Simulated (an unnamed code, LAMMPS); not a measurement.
# Amorphous 59Ga2O3-41P2O5 (mol %) (128 atoms) in motion

Wanted: a short trajectory of amorphous 59Ga2O3-41P2O5 (mol %) (128 atoms) with its pair distributions.

Calculated with the unnamed code; Kohn-Sham DFT, revPBE, PAW (set soft_2), plane waves.

### Step 1. The starting structure

The cell holds 128 atoms: 26 Ga, 18 P and 84 O. Its edges and angles: a = 11.458 Å, b = 11.458 Å, c = 11.458 Å, α = 90.0°, β = 90.0°, γ = 90.0°. 128 atoms (26 Fe, 18 P, 84 O) placed at random at 3.33 g/cm³, melted at 5000 K for 10 ps at fixed volume with the Morse and Coulomb pair potential with partial charges (Pedone, Malavasi, Menziani, Cormack and Segre, J. Phys. Chem. B 110, 11780 (2006)). Quenched from 5000 K to 300 K at 100 K/ps and fixed volume, held 10 ps at zero pressure, then minimised at fixed cell. Then Fe was replaced by Ga and the cell scaled by 1.005 (the potential has no terms for the new elements, so the cell is a start for a DFT relaxation).

Limits known from the start: The quench rate of 100 K/ps far exceeds what a furnace or splat quench reaches, so expect more defects and frozen-in strain than in a real sample. The network of bonds at the start is that of the classical potential that made the cell. The Brillouin zone is sampled at Γ only, in a cell whose shortest periodic width is 11 Å.

### Step 2. How the cell was made

A classical potential makes the cell.

This step: classical MD, Morse and Coulomb pair potential with partial charges (Pedone, Malavasi, Menziani, Cormack and Segre, J. Phys. Chem. B 110, 11780 (2006)) (LAMMPS 22 Jul 2025 - Update 4).

Input file in.lmp:

```
# melt-quench of Fe26P18O84
units metal
atom_style charge
boundary p p p
region box block 0 11.8730 0 11.8730 0 11.8730
create_box 3 box
mass 1 55.8450   # Fe
mass 2 30.9738   # P
mass 3 15.9990   # O
create_atoms 1 random 26 757480 NULL overlap 1.5 maxtry 2000
create_atoms 2 random 18 757487 NULL overlap 1.5 maxtry 2000
create_atoms 3 random 84 757494 NULL overlap 1.5 maxtry 2000
pair_style hybrid/overlay pedone 5.5 coul/long 8.0
pair_coeff * * coul/long
pair_coeff 1 3 pedone 0.418981 1.620376 2.382183 2   # Fe-O
pair_coeff 2 3 pedone 0.831326 2.585833 1.800790 1   # P-O
pair_coeff 3 3 pedone 0.042395 1.379316 3.618701 22   # O-O
set type 1 charge 1.8
set type 2 charge 3
set type 3 charge -1.2
kspace_style pppm 1.0e-4
neigh_modify delay 0 every 1 check yes
thermo_style custom step time temp pe press density
thermo_modify norm yes
timestep 0.002
thermo 100
min_style cg
minimize 1e-4 1e-4 200 2000
reset_timestep 0
velocity all create 5000 757481 mom yes dist gaussian
fix lim all nve/limit 0.05
fix lan all langevin 5000 5000 0.2 757482 zero yes
thermo 500
run 1000 post no
# [... 10 lines left out ...]
thermo 1666
fix md all npt temp 300 300 0.2 iso 0 0 2
run 5000 post no
unfix md
thermo 100
min_style cg
minimize 0 1e-3 2000 20000
write_dump all custom glass.dump id type xs ys zs modify sort id
```

The run is started by

```bash
$ lmp -in in.lmp -log none -nocite
```

Numbers of over 12 decimals in the logs are rounded to 6 here.

What it wrote:

```text
LAMMPS (22 Jul 2025 - Update 4)
Created orthogonal box = (0 0 0) to (11.873 11.873 11.873)
Created 26 atoms
Created 18 atoms
Created 84 atoms
PPPM initialization ...
  G vector (1/distance) = 0.39477632
  grid = 15 15 15
  estimated relative force accuracy = 3.6887161e-05
   Step          Time           Temp          PotEng         Press         Density
         0   0              0             -0.35978488     800684.5       3.3270159
        93   0.186          0             -17.80558      -34260.224      3.3270159
Minimization stats:
  Stopping criterion = energy tolerance
  Energy initial, next-to-last, final =
    -0.359784880513574  -17.8038688425838  -17.8055795163845
  Force two-norm initial, final = 413.0993 4.7849491
  Iterations, force evaluations = 93 125
   Step          Time           Temp          PotEng         Press         Density
         0   0              5000          -17.80558       18121.05       3.3270159
       500   1              2009.0051     -17.627026     -34055.8        3.3270159
      1000   2              2305.1994     -17.638512     -1772.5629      3.3270159
   Step          Time           Temp          PotEng         Press         Density
[... 2 lines left out ...]
      2499   4.998          4483.9195     -17.188131      2902.4051      3.3270159
      3332   6.664          5156.7121     -17.160665      21370.993      3.3270159
      4165   8.33           4712.7428     -17.160339     -25613.485      3.3270159
      4998   9.996          5018.5933     -17.258267     -6706.1102      3.3270159
      5831   11.662         4966.4983     -17.073955      3694.2687      3.3270159
[... 1 line left out ...]
   Step          Time           Temp          PotEng         Press         Density
[... 12 lines left out ...]
   Step          Time           Temp          PotEng         Press         Density
[... 3 lines left out ...]
     33320   66.64          321.70285     -18.043476      1911.4119      3.7634067
     34500   69             301.4089      -18.047327      6894.503       3.7571272
   Step          Time           Temp          PotEng         Press         Density
     34500   69             301.4089      -18.047311      6881.213       3.7571272
     34513   69.026         301.4089      -18.086968     -5839.3563      3.7571272
Minimization stats:
  Stopping criterion = linesearch alpha is zero
  Energy initial, next-to-last, final =
     -18.0473113289433  -18.0869679411027  -18.0869679411027
  Force two-norm initial, final = 18.53732 1.4995292
  Iterations, force evaluations = 13 61
```

### Step 3. Single point at the start

A single point comes first, to see the forces before anything moves.

Input file input.yaml:

```yaml
crystal:
  lattice:
    - [11.45846, 0.0, 0.0]
    - [0.0, 11.45846, 0.0]
    - [0.0, 0.0, 11.45846]
  atoms:
    - { symbol: Ga, position: [0.94636, 0.57109, 0.56067] }
    - { symbol: Ga, position: [0.75142, 0.39916, 0.18327] }
    - { symbol: Ga, position: [0.50589, 0.80942, 0.79156] }
    - { symbol: Ga, position: [0.42987, 0.10167, 0.70808] }
    - { symbol: Ga, position: [0.73535, 0.8971, 0.8342] }
    - { symbol: Ga, position: [0.84889, 0.05031, 0.05133] }
    - { symbol: Ga, position: [0.87766, 0.11891, 0.772] }
    - { symbol: Ga, position: [0.64777, 0.60941, 0.42536] }
    - { symbol: Ga, position: [0.22146, 0.70273, 0.86706] }
    - { symbol: Ga, position: [0.56558, 0.89694, 0.56206] }
    - { symbol: Ga, position: [0.2347, 0.98758, 0.45188] }
    - { symbol: Ga, position: [0.49281, 0.47334, 0.87066] }
    - { symbol: Ga, position: [0.49965, 0.74921, 0.03352] }
    - { symbol: Ga, position: [0.45864, 0.39058, 0.60771] }
    - { symbol: Ga, position: [0.19772, 0.4101, 0.78769] }
    - { symbol: Ga, position: [0.49406, 0.10223, 0.41994] }
    - { symbol: Ga, position: [0.07812, 0.53574, 0.02173] }
    - { symbol: Ga, position: [0.73363, 0.64494, 0.97129] }
    - { symbol: Ga, position: [0.78385, 0.4055, 0.91331] }
    - { symbol: Ga, position: [0.63831, 0.1945, 0.87296] }
    - { symbol: Ga, position: [0.27389, 0.25004, 0.46447] }
    - { symbol: Ga, position: [0.13816, 0.39082, 0.25131] }
    - { symbol: Ga, position: [0.34095, 0.17594, 0.22484] }
    - { symbol: Ga, position: [0.25127, 0.78297, 0.16543] }
    - { symbol: Ga, position: [0.05912, 0.85266, 0.98032] }
    - { symbol: Ga, position: [0.83521, 0.04582, 0.33289] }
    - { symbol: P, position: [0.67781, 0.19594, 0.59536] }
    - { symbol: P, position: [0.22217, 0.52163, 0.49624] }
    - { symbol: P, position: [0.09582, 0.0189, 0.21357] }
    - { symbol: P, position: [0.14475, 0.15242, 0.67487] }
    - { symbol: P, position: [0.35969, 0.51128, 0.12172] }
    - { symbol: P, position: [0.60932, 0.1521, 0.14783] }
    [... 90 atom lines left out ...]
    - { symbol: O, position: [0.56264, 0.49444, 0.69984] }
    - { symbol: O, position: [0.75656, 0.73617, 0.1024] }
    - { symbol: O, position: [0.15572, 0.70876, 0.0337] }
    - { symbol: O, position: [0.58842, 0.12809, 0.01979] }
    - { symbol: O, position: [0.71963, 0.58386, 0.57848] }
    - { symbol: O, position: [0.80189, 0.17189, 0.62964] }
kpoints:
  mp_grid: { grid: [1, 1, 1] }
hamiltonian:
  xc: revpbe
scf:
  occupations: { method: fixed }
output:
  forces: true
```

The run is started by

```bash
$ dft run input.yaml --threads 4 --pin off --max-ram 8192MiB --backend cpu --events-out ev --progress --plain --runs-dir out
```

What it wrote:

```text
Engine: dft, aarch64-unknown-linux-gnu
Pseudopotentials: kind: paw
Pseudopotential: Ga, paw, valence charge 13, recommended cutoff 420 eV (normal), Ga.paw
Pseudopotential: P, paw, valence charge 5, recommended cutoff 420 eV (normal), P.paw
Pseudopotential: O, paw, valence charge 6, recommended cutoff 420 eV (normal), O.paw
Functional definition: revPBE
  parameter kappa = 1.245
  parameter beta = 0.066725
  exchange = pbe_x(kappa = kappa, mu = beta*pi^2/3)
  correlation = pbe_c(beta = beta)
Crystal: 128 atoms, lattice volume = 1504.453 Å³
Basis set: ecut = 420 eV, 29423 PW (Γ), exchange–correlation on 160×160×160 points (8 copies of the dense FFT grid, shifted against one another)
Bands: 594, of which v1, the nominal top of the filled ones, is band 466 counted from 1 (465 counted from 0)
Symmetry: 1 space group operations
Space group: P1 (ITA 1), of the structure as read, at distance tolerance 1.1e-4 Å
k-points: 1
Non-local potential: Ga, projectors of the file, l = 0: 2, l = 1: 2, l = 2: 3, l = 3: 1
Non-local potential: P, projectors of the file, l = 0: 2, l = 1: 2, l = 2: 2
Non-local potential: O, projectors of the file, l = 0: 2, l = 1: 2, l = 2: 1
PAW form: soft (Blöchl's): semilocal exchange-correlation on the pseudo side does not see the compensation charge
PAW frozen core: Ga, regenerated for the run's functional, and the local potential with it (the file was generated under x = pbe(κ = 0.804, μ = 0.219515), c = pbe(β = 0.066725))
PAW frozen core: P, regenerated for the run's functional, and the local potential with it (the file was generated under x = pbe(κ = 0.804, μ = 0.219515), c = pbe(β = 0.066725))
PAW frozen core: O, regenerated for the run's functional, and the local potential with it (the file was generated under x = pbe(κ = 0.804, μ = 0.219515), c = pbe(β = 0.066725))
PAW one-centre angular grid: Ga, 590 points (default); XC on 64 Gauss nodes
PAW one-centre angular grid: P, 110 points (default); XC on 64 Gauss nodes
PAW one-centre angular grid: O, 110 points (default); XC on 64 Gauss nodes
Initial density: superposition of atomic densities (neutral atoms: chi_scale 0, normalization atom), corrected by the library's trained network
Initial wavefunctions: pseudopotential atomic-orbital guess
Functional: x = revpbe(κ = 1.245, μ = 0.219515), c = pbe(β = 0.066725)
SCF iter   1: F=—  HF=-159900.609781 eV  |F-HF|=—  |Δ(HF+E_count)|=         —  Δρ=5.37e-3  dr2=4.80e-1  ethr=1.77e-3  ⟨swp⟩=5.0  Hψ=2225  notcnv=0  defer=124
preconditioner: auto → Resta (q_TF=auto, 2.519 Å⁻¹)  ε∞=3.8  [insulator: Δε(μ)=1.852 eV  Ē_g=17.400 eV  n_scr=436 (ndim 8)  ℏωp=29.2 eV  f_vac=0.112  ε∞_Penn≈3.8]
SCF iter   2: F=—  HF=-159900.532080 eV  |F-HF|=—  |Δ(HF+E_count)|=   7.77e-2  Δρ=2.69e-3  dr2=9.05e-2  ethr=5.15e-5  ⟨swp⟩=3.0  Hψ=1016  notcnv=0  defer=126
SCF iter   3: F=—  HF=-159900.528717 eV  |F-HF|=—  |Δ(HF+E_count)|=   3.36e-3  Δρ=1.10e-3  dr2=2.36e-2  ethr=9.71e-6  ⟨swp⟩=3.0  Hψ=865  notcnv=0  defer=126
SCF iter   4: F=—  HF=-159900.528494 eV  |F-HF|=—  |Δ(HF+E_count)|=   2.23e-4  Δρ=4.49e-4  dr2=2.88e-3  ethr=2.53e-6  ⟨swp⟩=3.0  Hψ=874  notcnv=0  defer=126
SCF iter   5: F=—  HF=-159900.528737 eV  |F-HF|=—  |Δ(HF+E_count)|=   2.43e-4  Δρ=2.01e-4  dr2=6.14e-4  ethr=3.10e-7  ⟨swp⟩=3.0  Hψ=893  notcnv=0  defer=126
SCF iter   6: F=—  HF=-159900.529191 eV  |F-HF|=—  |Δ(HF+E_count)|=   4.54e-4  Δρ=9.66e-5  dr2=1.37e-4  ethr=6.58e-8  ⟨swp⟩=2.0  Hψ=916  notcnv=0  defer=126
SCF iter   7: F=—  HF=-159900.529224 eV  |F-HF|=—  |Δ(HF+E_count)|=   3.28e-5  Δρ=3.16e-5  dr2=1.77e-5  ethr=1.47e-8  ⟨swp⟩=3.0  Hψ=898  notcnv=0  defer=126
SCF iter   8: F=—  HF=-159900.529720 eV  |F-HF|=—  |Δ(HF+E_count)|=   4.97e-4  Δρ=1.45e-5  dr2=3.24e-6  ethr=1.90e-9  ⟨swp⟩=3.0  Hψ=1065  notcnv=0  defer=125
SCF iter   9: F=—  HF=-159900.529723 eV  |F-HF|=—  |Δ(HF+E_count)|=   3.03e-6  Δρ=6.47e-6  dr2=5.74e-7  ethr=3.48e-10  ⟨swp⟩=2.0  Hψ=936  notcnv=0  defer=125
SCF iter  10: F=-159900.529724 eV  HF=-159900.529724 eV  |F-HF|=1.03e-7  |Δ(HF+E_count)|=   5.71e-7  Δρ=2.23e-6  dr2=8.22e-8  ethr=1.07e-11  ⟨swp⟩=3.0  Hψ=2126  notcnv=0
SCF 1 converged in 10 iterations: F = -159900.529724 eV  dr2 = 8.22e-8
  greatest PAW one-centre occupation: 0.998 electrons in one spin orbital (limit 2), on the Ga atom at site 24 (counted from 0), in its partial waves of l = 2
SCF converged after 10 iterations
Free energy (F): -159900.529724 eV
Harris-Foulkes:  -159900.529724 eV  (|F-HF|=1.03e-7)
Internal energy: -159900.529724 eV  (E = F + TS)
E sigma→0 (E₀):  -159900.529724 eV
Fermi energy:    5.953265 eV
--- Per-component energies (eV) ---
  E_band       = -3341.737227
  E_kinetic    = 19296.122109
  E_local      = -96865.292442  (includes V_loc(G=0)·N_el)
  E_nonlocal   = 15806.988523
  E_hartree    = 41606.129454
  E_xc         = -9088.468321
  E_vxc        = -10479.856455  (∫ρ·V_xc dr)
  E_paw        = -75792.143670  (= ΣΔE_a)
  E_vpaw       = -14312.147735  (= ΣTr[D̂ρ^β])
  E_aug_tail   = 0.205800  (compensation charges beyond the density's cutoff)
  E_ewald      = -54860.026041
  E_core_change = -4.045135  (= ΣΔE_core)
  E_smearing   = -0.000000  (= −TS)
  E_closure    = -0.000000  (closes the sum)
  Σ components = -159900.529724   (vs F -159900.529724, Δ=0.00e0)
--- Forces (eV/Å), atoms counted from 1 ---
  atom   1  Ga     1.08903648     0.13511818    -0.95921078
  atom   2  Ga     0.69039350    -1.45418156     0.05138210
  atom   3  Ga    -0.07736715    -0.25228947     0.90748622
  atom   4  Ga    -1.06280825     0.62929347    -0.66139747
  atom   5  Ga    -0.45573789    -0.09300827    -0.87139325
  atom   6  Ga     1.32538189     0.42649888    -0.67511029
  atom   7  Ga    -0.60565021     1.20980885    -0.47369062
  atom   8  Ga    -0.95996241     0.77891895    -1.08486365
  atom   9  Ga     1.29243742    -0.02432663     0.35846371
  atom  10  Ga     0.70789218     0.36132213     0.26990101
  atom  11  Ga    -0.36352908    -0.08042677    -0.24272535
  atom  12  Ga     0.72203722    -0.19920517     0.05618180
  atom  13  Ga    -0.22829804    -0.23881138    -0.65455001
  atom  14  Ga     0.01947069    -0.65396088     0.08472220
[...]
atom 127  O      1.40151280    -0.35687256    -2.49342746
  atom 128  O      1.56841881    -0.41689464    -0.03082306
  max |Σ_I F_I| component: 1.22e-4 eV/Å
```

Elapsed: 51 s, on 4 threads of Arm Neoverse N1, shared host; peak memory 2.4 GiB.

Read from the output:

- free energy: -159900.5297 eV
- free energy per atom: -1249.2229 eV/atom
- SCF cycles: 10
- r.m.s. force component: 1.068 eV/Å
- longest force: 3.934 eV/Å
- Fermi energy: 5.953 eV

The r.m.s. force component of 1.1 eV/Å sets the starting point.

Neighbours are counted within 2.50 Å (O-Ga), 1.98 Å (O-P).

Length of the force by element and coordination:

| element | coordination | atoms | mean length of the force (eV/Å) | spread | least | most |
| --- | --- | --- | --- | --- | --- | --- |
| Ga | all | 26 | 1.18 | 0.474 | 0.346 | 2.19 |
| Ga | 4 | 2 | 1.32 | 0.875 | 0.445 | 2.19 |
| Ga | 5 | 12 | 1.22 | 0.340 | 0.732 | 1.64 |
| Ga | 6 | 12 | 1.12 | 0.485 | 0.346 | 1.97 |
| O | all | 84 | 1.72 | 0.878 | 0.219 | 3.93 |
| O | 2 | 43 | 1.68 | 0.740 | 0.400 | 2.88 |
| O | 3 | 38 | 1.85 | 0.983 | 0.219 | 3.93 |
| O | 4 | 3 | 0.626 | 0.260 | 0.377 | 0.986 |
| P | all | 18 | 1.98 | 0.800 | 0.620 | 3.47 |

(Part 1 of 3 ends here.)

[Logs are printed without paths, hosts, clocks, repeated set-up lines and the standing remarks that a program may print on its own settings, such as how far it seeks lower states.]

[Hosts, paths, dates, database ids (printed as entryN), source tags and the programs' standing remarks are cut or masked in the printed files.]
